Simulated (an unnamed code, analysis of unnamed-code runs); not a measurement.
**Be_Al in AlP (F-43m), charge 0**

Wanted: the geometry of Be_Al at charge 0 in AlP (F-43m), and the states that it brings. We take a cell of 64 host atoms with 1 Al taken out and 1 Be put in.

Program: the unnamed code. Level of theory: plane-wave PAW DFT, PBE; relaxation and single points of a defect supercell. Results are calculated unless marked as measured.

## 1. Starting point

The cell holds 64 atoms: 31 Al, 32 P and 1 Be. Cell: a = 11.014 Å, b = 11.014 Å, c = 11.014 Å, α = 90.0°, β = 90.0°, γ = 90.0°. It derives from AlP (space group F-43m). Nearest the centre at fractional (0.500, 0.500, 0.500): Be57 at 0.00 Å, P8 at 2.38 Å, P46 at 2.38 Å, P31 at 2.38 Å, P53 at 2.38 Å, Al27 at 3.89 Å, Al19 at 3.89 Å, Al12 at 3.89 Å.

The host's dielectric constants go in as inputs: 8.12 for the electrons alone, 10.38 with the ions, from a response run on this crystal (DFPT, PBE) at that run's own cell.

The cell's shortest repeat is 11.0 Å.

Spin is on, and the cell's moment is fixed at 1 μB.

## 2. Relaxing the atoms, PBE

Random displacements of about 0.05 Å break the site symmetry at the start, so that the relaxation can reach a distorted minimum if there is one. Forces are taken at the zone centre alone. The electron count is odd, so at least one spin is unpaired; this run locks the moment at 1 μB.

Input file q0_M1.relax_smeared/input.yaml:

```yaml
crystal:
  lattice:
    - [11.01445076, 0.0, 0.0]
    - [0.0, 0.0, -11.01445076]
    - [0.0, 11.01445076, 0.0]
  atoms:
    - { symbol: Al, position: [0.0, 0.0, 0.0] }
    - { symbol: Al, position: [0.0, 0.25, 0.25] }
    - { symbol: Al, position: [0.25, 0.0, 0.25] }
    - { symbol: Al, position: [0.25, 0.25, 0.0] }
    - { symbol: P, position: [0.125, 0.125, 0.375] }
    - { symbol: P, position: [0.125, 0.375, 0.125] }
    - { symbol: P, position: [0.375, 0.125, 0.125] }
    - { symbol: P, position: [0.375, 0.375, 0.375] }
    - { symbol: Al, position: [0.0, 0.0, 0.5] }
    - { symbol: Al, position: [0.0, 0.25, 0.75] }
    - { symbol: Al, position: [0.25, 0.0, 0.75] }
    - { symbol: Al, position: [0.25, 0.25, 0.5] }
    - { symbol: P, position: [0.125, 0.125, 0.875] }
    - { symbol: P, position: [0.125, 0.375, 0.625] }
    - { symbol: P, position: [0.375, 0.125, 0.625] }
    - { symbol: P, position: [0.375, 0.375, 0.875] }
    - { symbol: Al, position: [0.0, 0.5, 0.0] }
    - { symbol: Al, position: [0.0, 0.75, 0.25] }
    - { symbol: Al, position: [0.25, 0.5, 0.25] }
    - { symbol: Al, position: [0.25, 0.75, 0.0] }
    - { symbol: P, position: [0.125, 0.625, 0.375] }
    - { symbol: P, position: [0.125, 0.875, 0.125] }
    - { symbol: P, position: [0.375, 0.625, 0.125] }
    - { symbol: P, position: [0.375, 0.875, 0.375] }
    - { symbol: Al, position: [0.0, 0.5, 0.5] }
    - { symbol: Al, position: [0.0, 0.75, 0.75] }
    - { symbol: Al, position: [0.25, 0.5, 0.75] }
    - { symbol: Al, position: [0.25, 0.75, 0.5] }
    - { symbol: P, position: [0.125, 0.625, 0.875] }
    - { symbol: P, position: [0.125, 0.875, 0.625] }
    - { symbol: P, position: [0.375, 0.625, 0.625] }
    - { symbol: P, position: [0.375, 0.875, 0.875] }
    - { symbol: Al, position: [0.5, 0.0, 0.0] }
    - { symbol: Al, position: [0.5, 0.25, 0.25] }
    - { symbol: Al, position: [0.75, 0.0, 0.25] }
    - { symbol: Al, position: [0.75, 0.25, 0.0] }
    - { symbol: P, position: [0.625, 0.125, 0.375] }
    - { symbol: P, position: [0.625, 0.375, 0.125] }
    - { symbol: P, position: [0.875, 0.125, 0.125] }
    - { symbol: P, position: [0.875, 0.375, 0.375] }
    - { symbol: Al, position: [0.5, 0.0, 0.5] }
    - { symbol: Al, position: [0.5, 0.25, 0.75] }
    - { symbol: Al, position: [0.75, 0.0, 0.75] }
    - { symbol: Al, position: [0.75, 0.25, 0.5] }
    - { symbol: P, position: [0.625, 0.125, 0.875] }
    - { symbol: P, position: [0.625, 0.375, 0.625] }
    - { symbol: P, position: [0.875, 0.125, 0.625] }
    - { symbol: P, position: [0.875, 0.375, 0.875] }
    - { symbol: Al, position: [0.5, 0.5, 0.0] }
    - { symbol: Al, position: [0.5, 0.75, 0.25] }
    - { symbol: Al, position: [0.75, 0.5, 0.25] }
    - { symbol: Al, position: [0.75, 0.75, 0.0] }
    - { symbol: P, position: [0.625, 0.625, 0.375] }
    - { symbol: P, position: [0.625, 0.875, 0.125] }
    - { symbol: P, position: [0.875, 0.625, 0.125] }
    - { symbol: P, position: [0.875, 0.875, 0.375] }
    - { symbol: Be, position: [0.5, 0.5, 0.5] }
    - { symbol: Al, position: [0.5, 0.75, 0.75] }
    - { symbol: Al, position: [0.75, 0.5, 0.75] }
    - { symbol: Al, position: [0.75, 0.75, 0.5] }
    - { symbol: P, position: [0.625, 0.625, 0.875] }
    - { symbol: P, position: [0.625, 0.875, 0.625] }
    - { symbol: P, position: [0.875, 0.625, 0.625] }
    - { symbol: P, position: [0.875, 0.875, 0.875] }
  host:
    repeats: [2, 2, 2]
    atoms:
      - { symbol: Al, position: [0.0, 0.0, 0.0] }
      - { symbol: Al, position: [0.0, 0.5, 0.5] }
      # ... 6 more atoms of the perfect host
basis:
  ecutwfc: 420
  xc_grid: 2
hamiltonian:
  xc: pbe
kpoints:
  mp_grid: { grid: [1, 1, 1] }
magnetization:
  spin_polarized: true
  initial_magnetization: 1
  spin_locking: { lock_magnetization: hard }
scf:
  occupations: { method: fermi_dirac, width: 0.01 }
  max_iter: 80
output:
  forces: true
  charged_corrections:
    epsilon: 8.12
    static_epsilon: 10.38
    defect_position: [0.5, 0.5, 0.5]
relax:
  f_tol: 0.01
  max_steps: 80
  random_displacement: { amplitude: 0.05, seed: 7095 }
checkpoint:
  write: "../q0_M1.relax_smeared.run"
  compress: false
  write_wavefunctions: true
  write_every: 100000
```

On the command line:

```sh
dft run input.yaml --threads 4 --pin off --max-ram 8478MiB --backend cpu --events-out ev --progress --plain --runs-dir out
```

Numbers of over 12 decimals in the logs are rounded to 6 here.

The log of the run:

```text
[... repeated set-up lines and file paths are left out, and long positions are rounded to six places ...]
Engine: dft, x86_64-unknown-linux-gnu
Pseudopotentials: kind: paw
Pseudopotential: Al, paw, valence charge 3, recommended cutoff 420 eV (normal), Al.paw
Pseudopotential: P, paw, valence charge 5, recommended cutoff 420 eV (normal), P.paw
Pseudopotential: Be, paw, valence charge 2, recommended cutoff 420 eV (normal), Be.paw
Functional definition: PBE
  parameter kappa = 0.804
  parameter beta = 0.066725
  exchange = pbe_x(kappa = kappa, mu = beta*pi^2/3)
  correlation = pbe_c(beta = beta)
Crystal: 64 atoms, lattice volume = 1336.253 Å³
Basis set: ecut = 420 eV, 26001 PW (Γ), exchange–correlation on 150×150×150 points (8 copies of the dense FFT grid, shifted against one another)
Bands: 192, of which v1, the nominal top of the filled ones, is band 128 counted from 1 (127 counted from 0)
Symmetry: 1 space group operations
k-points: 1
Non-local potential: Al, projectors of the file, l = 0: 2, l = 1: 2, l = 2: 1
Non-local potential: P, projectors of the file, l = 0: 2, l = 1: 2, l = 2: 2
Non-local potential: Be, projectors of the file, l = 0: 2, l = 1: 2, l = 2: 1
PAW form: soft (Blöchl's): semilocal exchange-correlation on the pseudo side does not see the compensation charge
PAW one-centre angular grid: Al, 110 points (default); XC on 64 Gauss nodes
PAW one-centre angular grid: P, 110 points (default); XC on 64 Gauss nodes
PAW one-centre angular grid: Be, 110 points (default); XC on 64 Gauss nodes
Initial density: superposition of atomic densities (chi_scale 0.1, normalization cell)
Starting moments: Σ|m| = 1 μB on 64 of 64 sites
Initial wavefunctions: pseudopotential atomic-orbital guess
Functional: x = pbe(κ = 0.804, μ = 0.219515), c = pbe(β = 0.066725)
SCF iter   1: F=—  HF=-40982.898788 eV  |F-HF|=—  |Δ(HF+E_count)|=         —  Δρ=2.37e-2 (↑2.37e-2 ↓2.32e-2)  dr2=4.18e1  dr2_m=3.20e-3  M=1.000 μB ∫|m|=1.001 μB  β_m=0.30  ethr=3.10e-3  ⟨swp⟩=9.0  Hψ=2132  notcnv=0  defer=75
preconditioner: auto → Kerker (q_TF=auto, 2.070 Å⁻¹)  [metal: Δε(μ)=0.001 eV  Ē_g=8.736 eV  σ=0.010 eV  W_gap=0.04  n_scr=202 (ndim 8)  ℏωp=16.2 eV  f_vac=0.000  D(μ)=51.08/eV (n_scr^D=436)]
spin=Collinear: Kerker preconditioning applied to the charge; magnetization (m = ρ↑ − ρ↓) channel mixes plain (no charge-response kernel on spin).
SCF iter   2: F=—  HF=-40977.341769 eV  |F-HF|=—  |Δ(HF+E_count)|=    5.56e0  Δρ=1.77e-2 (↑1.77e-2 ↓1.73e-2)  dr2=2.25e1  dr2_m=1.69e-3  M=1.000 μB ∫|m|=1.004 μB  β_m=0.65  ethr=3.10e-3  ⟨swp⟩=2.0  Hψ=696  notcnv=0  defer=94
SCF iter   3: F=—  HF=-40971.471962 eV  |F-HF|=—  |Δ(HF+E_count)|=    5.87e0  Δρ=2.57e-3 (↑2.57e-3 ↓2.56e-3)  dr2=4.51e-1  dr2_m=1.21e-4  M=1.000 μB ∫|m|=1.055 μB  β_m=0.82  ethr=3.10e-3  ⟨swp⟩=2.0  Hψ=536  notcnv=0  defer=94
SCF iter   4: F=—  HF=-40971.611675 eV  |F-HF|=—  |Δ(HF+E_count)|=   1.40e-1  Δρ=6.96e-4 (↑6.91e-4 ↓6.96e-4)  dr2=4.74e-2  dr2_m=3.35e-5  M=1.000 μB ∫|m|=1.065 μB  β_m=0.91  ethr=1.77e-4  ⟨swp⟩=2.0  Hψ=598  notcnv=0  defer=116
SCF iter   5: F=—  HF=-40971.652519 eV  |F-HF|=—  |Δ(HF+E_count)|=   4.08e-2  Δρ=1.90e-4 (↑1.90e-4 ↓1.90e-4)  dr2=4.05e-3  dr2_m=4.30e-6  M=1.000 μB ∫|m|=1.065 μB  β_m=0.95  ethr=1.86e-5  ⟨swp⟩=3.0  Hψ=548  notcnv=0  defer=116
SCF iter   6: F=—  HF=-40971.654228 eV  |F-HF|=—  |Δ(HF+E_count)|=   1.71e-3  Δρ=4.39e-5 (↑4.25e-5 ↓4.39e-5)  dr2=5.27e-4  dr2_m=4.01e-7  M=1.000 μB ∫|m|=1.064 μB  β_m=0.98  ethr=1.59e-6  ⟨swp⟩=2.0  Hψ=536  notcnv=0  defer=116
SCF iter   7: F=—  HF=-40971.653604 eV  |F-HF|=—  |Δ(HF+E_count)|=   6.23e-4  Δρ=1.59e-5 (↑1.59e-5 ↓1.58e-5)  dr2=1.56e-4  dr2_m=1.19e-8  M=1.000 μB ∫|m|=1.064 μB  β_m=0.99  ethr=2.06e-7  ⟨swp⟩=3.0  Hψ=579  notcnv=0  defer=116
SCF iter   8: F=—  HF=-40971.653594 eV  |F-HF|=—  |Δ(HF+E_count)|=   1.05e-5  Δρ=8.51e-6 (↑7.83e-6 ↓8.51e-6)  dr2=1.30e-5  dr2_m=2.89e-8  M=1.000 μB ∫|m|=1.064 μB  β_m=0.99  ethr=6.11e-8  ⟨swp⟩=2.0  Hψ=407  notcnv=0  defer=116
SCF iter   9: F=-40971.653593 eV  HF=-40971.653593 eV  |F-HF|=2.38e-7  |Δ(HF+E_count)|=   1.07e-6  Δρ=2.26e-6 (↑1.99e-6 ↓2.26e-6)  dr2=8.93e-7  dr2_m=3.69e-9  M=1.000 μB ∫|m|=1.064 μB  ethr=9.80e-10  ⟨swp⟩=4.0  Hψ=1048  notcnv=0
SCF 1 converged in 9 iterations: F = -40971.653593 eV  dr2 = 8.93e-7
  greatest PAW one-centre occupation: 0.778 electrons in one spin orbital (limit 2), on the P atom at site 54 (counted from 0), in its partial waves of l = 0
relax step   1: F+E_penalty+E_count = -40971.65359267 eV  Δ(F+E_penalty+E_count) = +0.000e0 eV  max|allowed force component| = 9.863e-1 eV/Å  Δτ_max = 0.0000 Å  (9 SCF iters, dr2 threshold 2.50e-6 eV, accepted)
[... the SCF cycles and remarks between the steps are left out from here to the last step ...]
relax step   2: F+E_penalty+E_count = -40972.61546749 eV  Δ(F+E_penalty+E_count) = -9.619e-1 eV  max|allowed force component| = 3.383e-1 eV/Å  Δτ_max = 0.1566 Å  (6 SCF iters, dr2 threshold 6.08e-5 eV, accepted)
relax step   3: F+E_penalty+E_count = -40972.70063448 eV  Δ(F+E_penalty+E_count) = -8.517e-2 eV  max|allowed force component| = 3.422e-2 eV/Å  Δτ_max = 0.0341 Å  (6 SCF iters, dr2 threshold 7.15e-6 eV, accepted)
relax step   4: F+E_penalty+E_count = -40972.70205346 eV  Δ(F+E_penalty+E_count) = -1.419e-3 eV  max|allowed force component| = 1.569e-2 eV/Å  Δτ_max = 0.0067 Å  (8 SCF iters, accepted)
relax step   5: F+E_penalty+E_count = -40972.70238817 eV  Δ(F+E_penalty+E_count) = -3.347e-4 eV  max|allowed force component| = 1.690e-2 eV/Å  Δτ_max = 0.0026 Å  (6 SCF iters, accepted)
relax step   6: F+E_penalty+E_count = -40972.70278275 eV  Δ(F+E_penalty+E_count) = -3.946e-4 eV  max|allowed force component| = 2.492e-2 eV/Å  Δτ_max = 0.0024 Å  (6 SCF iters, accepted)
relax step   7: F+E_penalty+E_count = -40972.66194880 eV  Δ(F+E_penalty+E_count) = +4.083e-2 eV  max|allowed force component| = 1.682e-1 eV/Å  Δτ_max = 0.0439 Å  (7 SCF iters, dr2 threshold 6.21e-7 eV, rejected (line search))
relax step   8: F+E_penalty+E_count = -40972.70332179 eV  Δ(F+E_penalty+E_count) = -5.390e-4 eV  max|allowed force component| = 3.367e-2 eV/Å  Δτ_max = 0.0030 Å  (9 SCF iters, accepted)
relax step   9: F+E_penalty+E_count = -40972.66423912 eV  Δ(F+E_penalty+E_count) = +3.908e-2 eV  max|allowed force component| = 1.981e-1 eV/Å  Δτ_max = 0.0475 Å  (7 SCF iters, dr2 threshold 1.13e-6 eV, rejected (line search))
relax step  10: F+E_penalty+E_count = -40972.70382034 eV  Δ(F+E_penalty+E_count) = -4.985e-4 eV  max|allowed force component| = 2.959e-2 eV/Å  Δτ_max = 0.0039 Å  (9 SCF iters, accepted)
relax step  11: F+E_penalty+E_count = -40972.69292156 eV  Δ(F+E_penalty+E_count) = +1.090e-2 eV  max|allowed force component| = 2.190e-1 eV/Å  Δτ_max = 0.0414 Å  (7 SCF iters, dr2 threshold 6.76e-7 eV, rejected (line search))
relax step  12: F+E_penalty+E_count = -40972.70417552 eV  Δ(F+E_penalty+E_count) = -3.552e-4 eV  max|allowed force component| = 1.411e-2 eV/Å  Δτ_max = 0.0047 Å  (8 SCF iters, accepted)
relax step  13: F+E_penalty+E_count = -40972.70419432 eV  Δ(F+E_penalty+E_count) = -1.880e-5 eV  max|allowed force component| = 1.153e-2 eV/Å  Δτ_max = 0.0045 Å  (6 SCF iters, accepted)
SCF iter   1: F=—  HF=-40972.704876 eV  |F-HF|=—  |Δ(HF+E_count)|=         —  Δρ=3.19e-5 (↑2.24e-5 ↓3.19e-5)  dr2=5.23e-5  dr2_m=1.22e-6  M=1.000 μB ∫|m|=1.073 μB  β_m=0.30  ethr=2.71e-7  ⟨swp⟩=4.0  Hψ=882  notcnv=0  defer=116
SCF iter   2: F=—  HF=-40972.704251 eV  |F-HF|=—  |Δ(HF+E_count)|=   6.24e-4  Δρ=2.25e-5 (↑1.58e-5 ↓2.25e-5)  dr2=2.22e-5  dr2_m=6.41e-7  M=1.000 μB ∫|m|=1.073 μB  β_m=0.60  ethr=2.05e-8  ⟨swp⟩=2.0  Hψ=529  notcnv=0  defer=116
SCF iter   3: F=—  HF=-40972.704248 eV  |F-HF|=—  |Δ(HF+E_count)|=   3.41e-6  Δρ=3.67e-6 (↑2.99e-6 ↓3.67e-6)  dr2=5.71e-7  dr2_m=2.59e-8  M=1.000 μB ∫|m|=1.073 μB  β_m=0.78  ethr=8.70e-9  ⟨swp⟩=2.0  Hψ=469  notcnv=0  defer=116
iter 4 did not close the SCF: its close was put off for a magnetic moment that had not settled (scf_convergence_deferred on its scf_iter line)
SCF iter   4: F=-40972.704248 eV  HF=-40972.704248 eV  |F-HF|=1.26e-8  |Δ(HF+E_count)|=   6.65e-8  Δρ=8.49e-7 (↑6.92e-7 ↓8.49e-7)  dr2=4.97e-8  dr2_m=1.72e-9  M=1.000 μB ∫|m|=1.073 μB  β_m=0.80  ethr=3.92e-11  ⟨swp⟩=5.0  Hψ=1146  notcnv=0
SCF iter   5: F=-40972.704248 eV  HF=-40972.704248 eV  |F-HF|=1.31e-9  |Δ(HF+E_count)|=   5.94e-9  Δρ=2.60e-7 (↑2.06e-7 ↓2.60e-7)  dr2=3.69e-9  dr2_m=2.00e-10  M=1.000 μB ∫|m|=1.073 μB  ethr=1.95e-11  ⟨swp⟩=2.0  Hψ=1109  notcnv=0
SCF 14 converged in 5 iterations: F = -40972.704248 eV  dr2 = 3.69e-9
relax step  14: F+E_penalty+E_count = -40972.70424814 eV  Δ(F+E_penalty+E_count) = -5.382e-5 eV  max|allowed force component| = 1.445e-3 eV/Å  Δτ_max = 0.0015 Å  (5 SCF iters, accepted)
NSCF: frozen V_eff on 1 k-points
the band table was solved once a step of the walk had ended and its energy, with any forces and stress, was formed, with the checks that follow a solve (2482 applications of the Hamiltonian). They found nothing against the state; [...]
SCF converged after 5 iterations
Magnetization: 1.0000 μB (128.0000 up, 127.0000 down)
Absolute magnetization: 1.0754 μB (∫|ρ↑−ρ↓|, with the PAW one-centre terms)
Spin contamination: 0.0004 ħ² per cell (⟨S²⟩ above its minimum at these occupations)
Per-site moments (μB) at R_I (Å): [(0.00137432, 0.983112), (0.00115646, 0.982489), (0.00115656, 0.982456), [... 61 left out ...]
Free energy (F): -40972.704248 eV
Harris-Foulkes:  -40972.704248 eV  (|F-HF|=1.31e-9)
Internal energy: -40972.697234 eV  (E = F + TS)
E sigma→0 (E₀):  -40972.700741 eV
Entropy (-TS):   -0.007015 eV (-0.110 meV/atom)
Fermi energy:    4.842839 (↑ 5.601193, ↓ 4.840433) eV
--- Per-component energies (eV) ---
  E_band       = 103.463102
  E_kinetic    = 2978.936096
  E_local      = -2706.766521  (includes V_loc(G=0)·N_el)
  E_nonlocal   = 1412.229454
  E_hartree    = 818.572015
  E_xc         = -3218.351516
  E_vxc        = -2859.557119  (∫ρ·V_xc dr)
  E_paw        = -32770.022392  (= ΣΔE_a)
  E_vpaw       = -358.522814  (= ΣTr[D̂ρ^β])
  E_aug_tail   = 0.000030  (compensation charges beyond the density's cutoff)
  E_ewald      = -7487.294399
  E_smearing   = -0.007015  (= −TS)
  E_closure    = 0.000000  (closes the sum)
  Σ components = -40972.704248   (vs F -40972.704248, Δ=0.00e0)
--- Forces (eV/Å), atoms counted from 1 ---
  atom   1  Al    -0.00010009    -0.00045388     0.00027280
  atom   2  Al    -0.00027199     0.00072593     0.00003440
  [... 5 atoms left out ...]
  atom   8  P     -0.00047061    -0.00063881     0.00017022
  [... 3 atoms left out ...]
  atom  12  Al     0.00015412     0.00071673     0.00023802
  [... 6 atoms left out ...]
  atom  19  Al    -0.00000827     0.00073546    -0.00038530
  [... 7 atoms left out ...]
  atom  27  Al     0.00038188    -0.00055779    -0.00017671
  [... 3 atoms left out ...]
  atom  31  P     -0.00001242     0.00007534    -0.00056057
  [... 10 atoms left out ...]
  atom  42  Al    -0.00040052    -0.00009671     0.00050835
  [... 1 atom left out ...]
  atom  44  Al    -0.00085004     0.00019661     0.00075258
  [... 1 atom left out ...]
  atom  46  P      0.00124441     0.00123328     0.00119446
  [... 6 atoms left out ...]
  atom  53  P      0.00005960    -0.00048638    -0.00081706
  [... 3 atoms left out ...]
  atom  57  Be    -0.00144413    -0.00046497    -0.00132106
  [... 7 atoms left out ...]
  max |Σ_I F_I| component: 3.14e-5 eV/Å
--- Band table (eV) ---
  k-point 0 ↑: bands = ["-6.5788", "-5.7447", "-5.7447", "-5.7292", [... 184 left out ...] "10.7064", "10.7857", "10.7857", "10.7961"]
  k-point 0 ↓: bands = ["-6.5596", "-5.7248", "-5.7248", "-5.7069", [... 184 left out ...] "10.7198", "10.7991", "10.7991", "10.8029"]
--- Relaxed structure (14 steps of the walk, 11 accepted, 0 SCFs on fresh bases) ---
  F+E_penalty+E_count = -40972.70424814 eV   max|allowed force component| = 1.445e-3 eV/Å
  atoms:
    - { symbol: Al, position: [0.000161, 0.000860, -0.000352] }
    - { symbol: Al, position: [0.000342, 0.251351, 0.250132] }
    [... 5 atoms left out ...]
    - { symbol: P, position: [0.382302, 0.383004, 0.381793] }
    [... 3 atoms left out ...]
    - { symbol: Al, position: [0.253856, 0.254563, 0.498252] }
    [... 6 atoms left out ...]
    - { symbol: Al, position: [0.253860, 0.499469, 0.253343] }
    [... 7 atoms left out ...]
    - { symbol: Al, position: [0.253769, 0.502756, 0.746276] }
    [... 3 atoms left out ...]
    - { symbol: P, position: [0.382106, 0.617584, 0.616374] }
    [... 10 atoms left out ...]
    - { symbol: Al, position: [0.502063, 0.254481, 0.746272] }
    [... 1 atom left out ...]
    - { symbol: Al, position: [0.746795, 0.254483, 0.501543] }
    [... 1 atom left out ...]
    - { symbol: P, position: [0.616884, 0.382819, 0.616366] }
    [... 6 atoms left out ...]
    - { symbol: P, position: [0.616894, 0.617585, 0.381597] }
    [... 3 atoms left out ...]
    - { symbol: Be, position: [0.501372, 0.502040, 0.500838] }
    [... 7 atoms left out ...]
```

Wall time 95 s (4 threads of Intel Xeon Platinum 8488C (Sapphire Rapids), shared host); peak memory 1.8 GiB; 6 min of CPU time.

The steps of the relaxation:

```csv
step,energy less that of the first step (eV),largest force component (eV/Å)
1,0.0000,0.9863
2,-0.9619,0.3383
3,-1.0470,0.0342
4,-1.0485,0.0157
5,-1.0488,0.0169
6,-1.0492,0.0249
7,-1.0084,0.1682
8,-1.0497,0.0337
9,-1.0106,0.1981
10,-1.0502,0.0296
11,-1.0393,0.2190
12,-1.0506,0.0141
13,-1.0506,0.0115
14,-1.0507,0.0014
```

Relaxation steps 7, 9, 11 were tried and not accepted.

The atoms that moved most (Å, from the sites as typed, ahead of the random displacement, the mean shift of all atoms taken out):

| atom | dx | dy | dz | length |
| --- | --- | --- | --- | --- |
| P46 | -0.089 | -0.089 | -0.078 | 0.149 |
| P53 | -0.089 | 0.078 | 0.089 | 0.149 |
| P31 | 0.078 | -0.089 | 0.089 | 0.149 |
| P8 | 0.080 | 0.080 | -0.080 | 0.139 |
| Al34 | -0.014 | 0.043 | -0.043 | 0.062 |
| Al12 | 0.042 | -0.014 | -0.043 | 0.062 |
| Al19 | 0.043 | 0.042 | 0.014 | 0.062 |
| Al42 | 0.023 | -0.035 | -0.042 | 0.059 |

The largest force component ends at 0.0014 eV/Å, within the tolerance of 0.01 eV/Å. The energy fell by 1.05 eV, counted from the randomly displaced start.

Neighbours of Be57 at the end:

```csv
atom,distance (Å)
P46,2.228
P53,2.228
P31,2.228
P8,2.271
Al59,3.820
Al60,3.820
Al58,3.820
Al44,3.840
Al42,3.840
Al51,3.840
Al50,3.840
Al27,3.840
Al28,3.840
Al34,3.855
Al12,3.855
Al19,3.855
```

[end of part 1 of 3]

[Logs are printed without paths, hosts, clocks, repeated set-up lines and the standing remarks that a program may print on its own settings, such as how far it seeks lower states.]

[Hosts, paths, dates, database ids (printed as entryN), source tags and the programs' standing remarks are cut or masked in the printed files.]

[A defect's name tells the site on which it was built; relaxed atoms can leave that site.]

[For some hosts the program warned that the k-mesh of the response run may be too coarse for force constants and the static dielectric constant; such warnings are not shown here.]
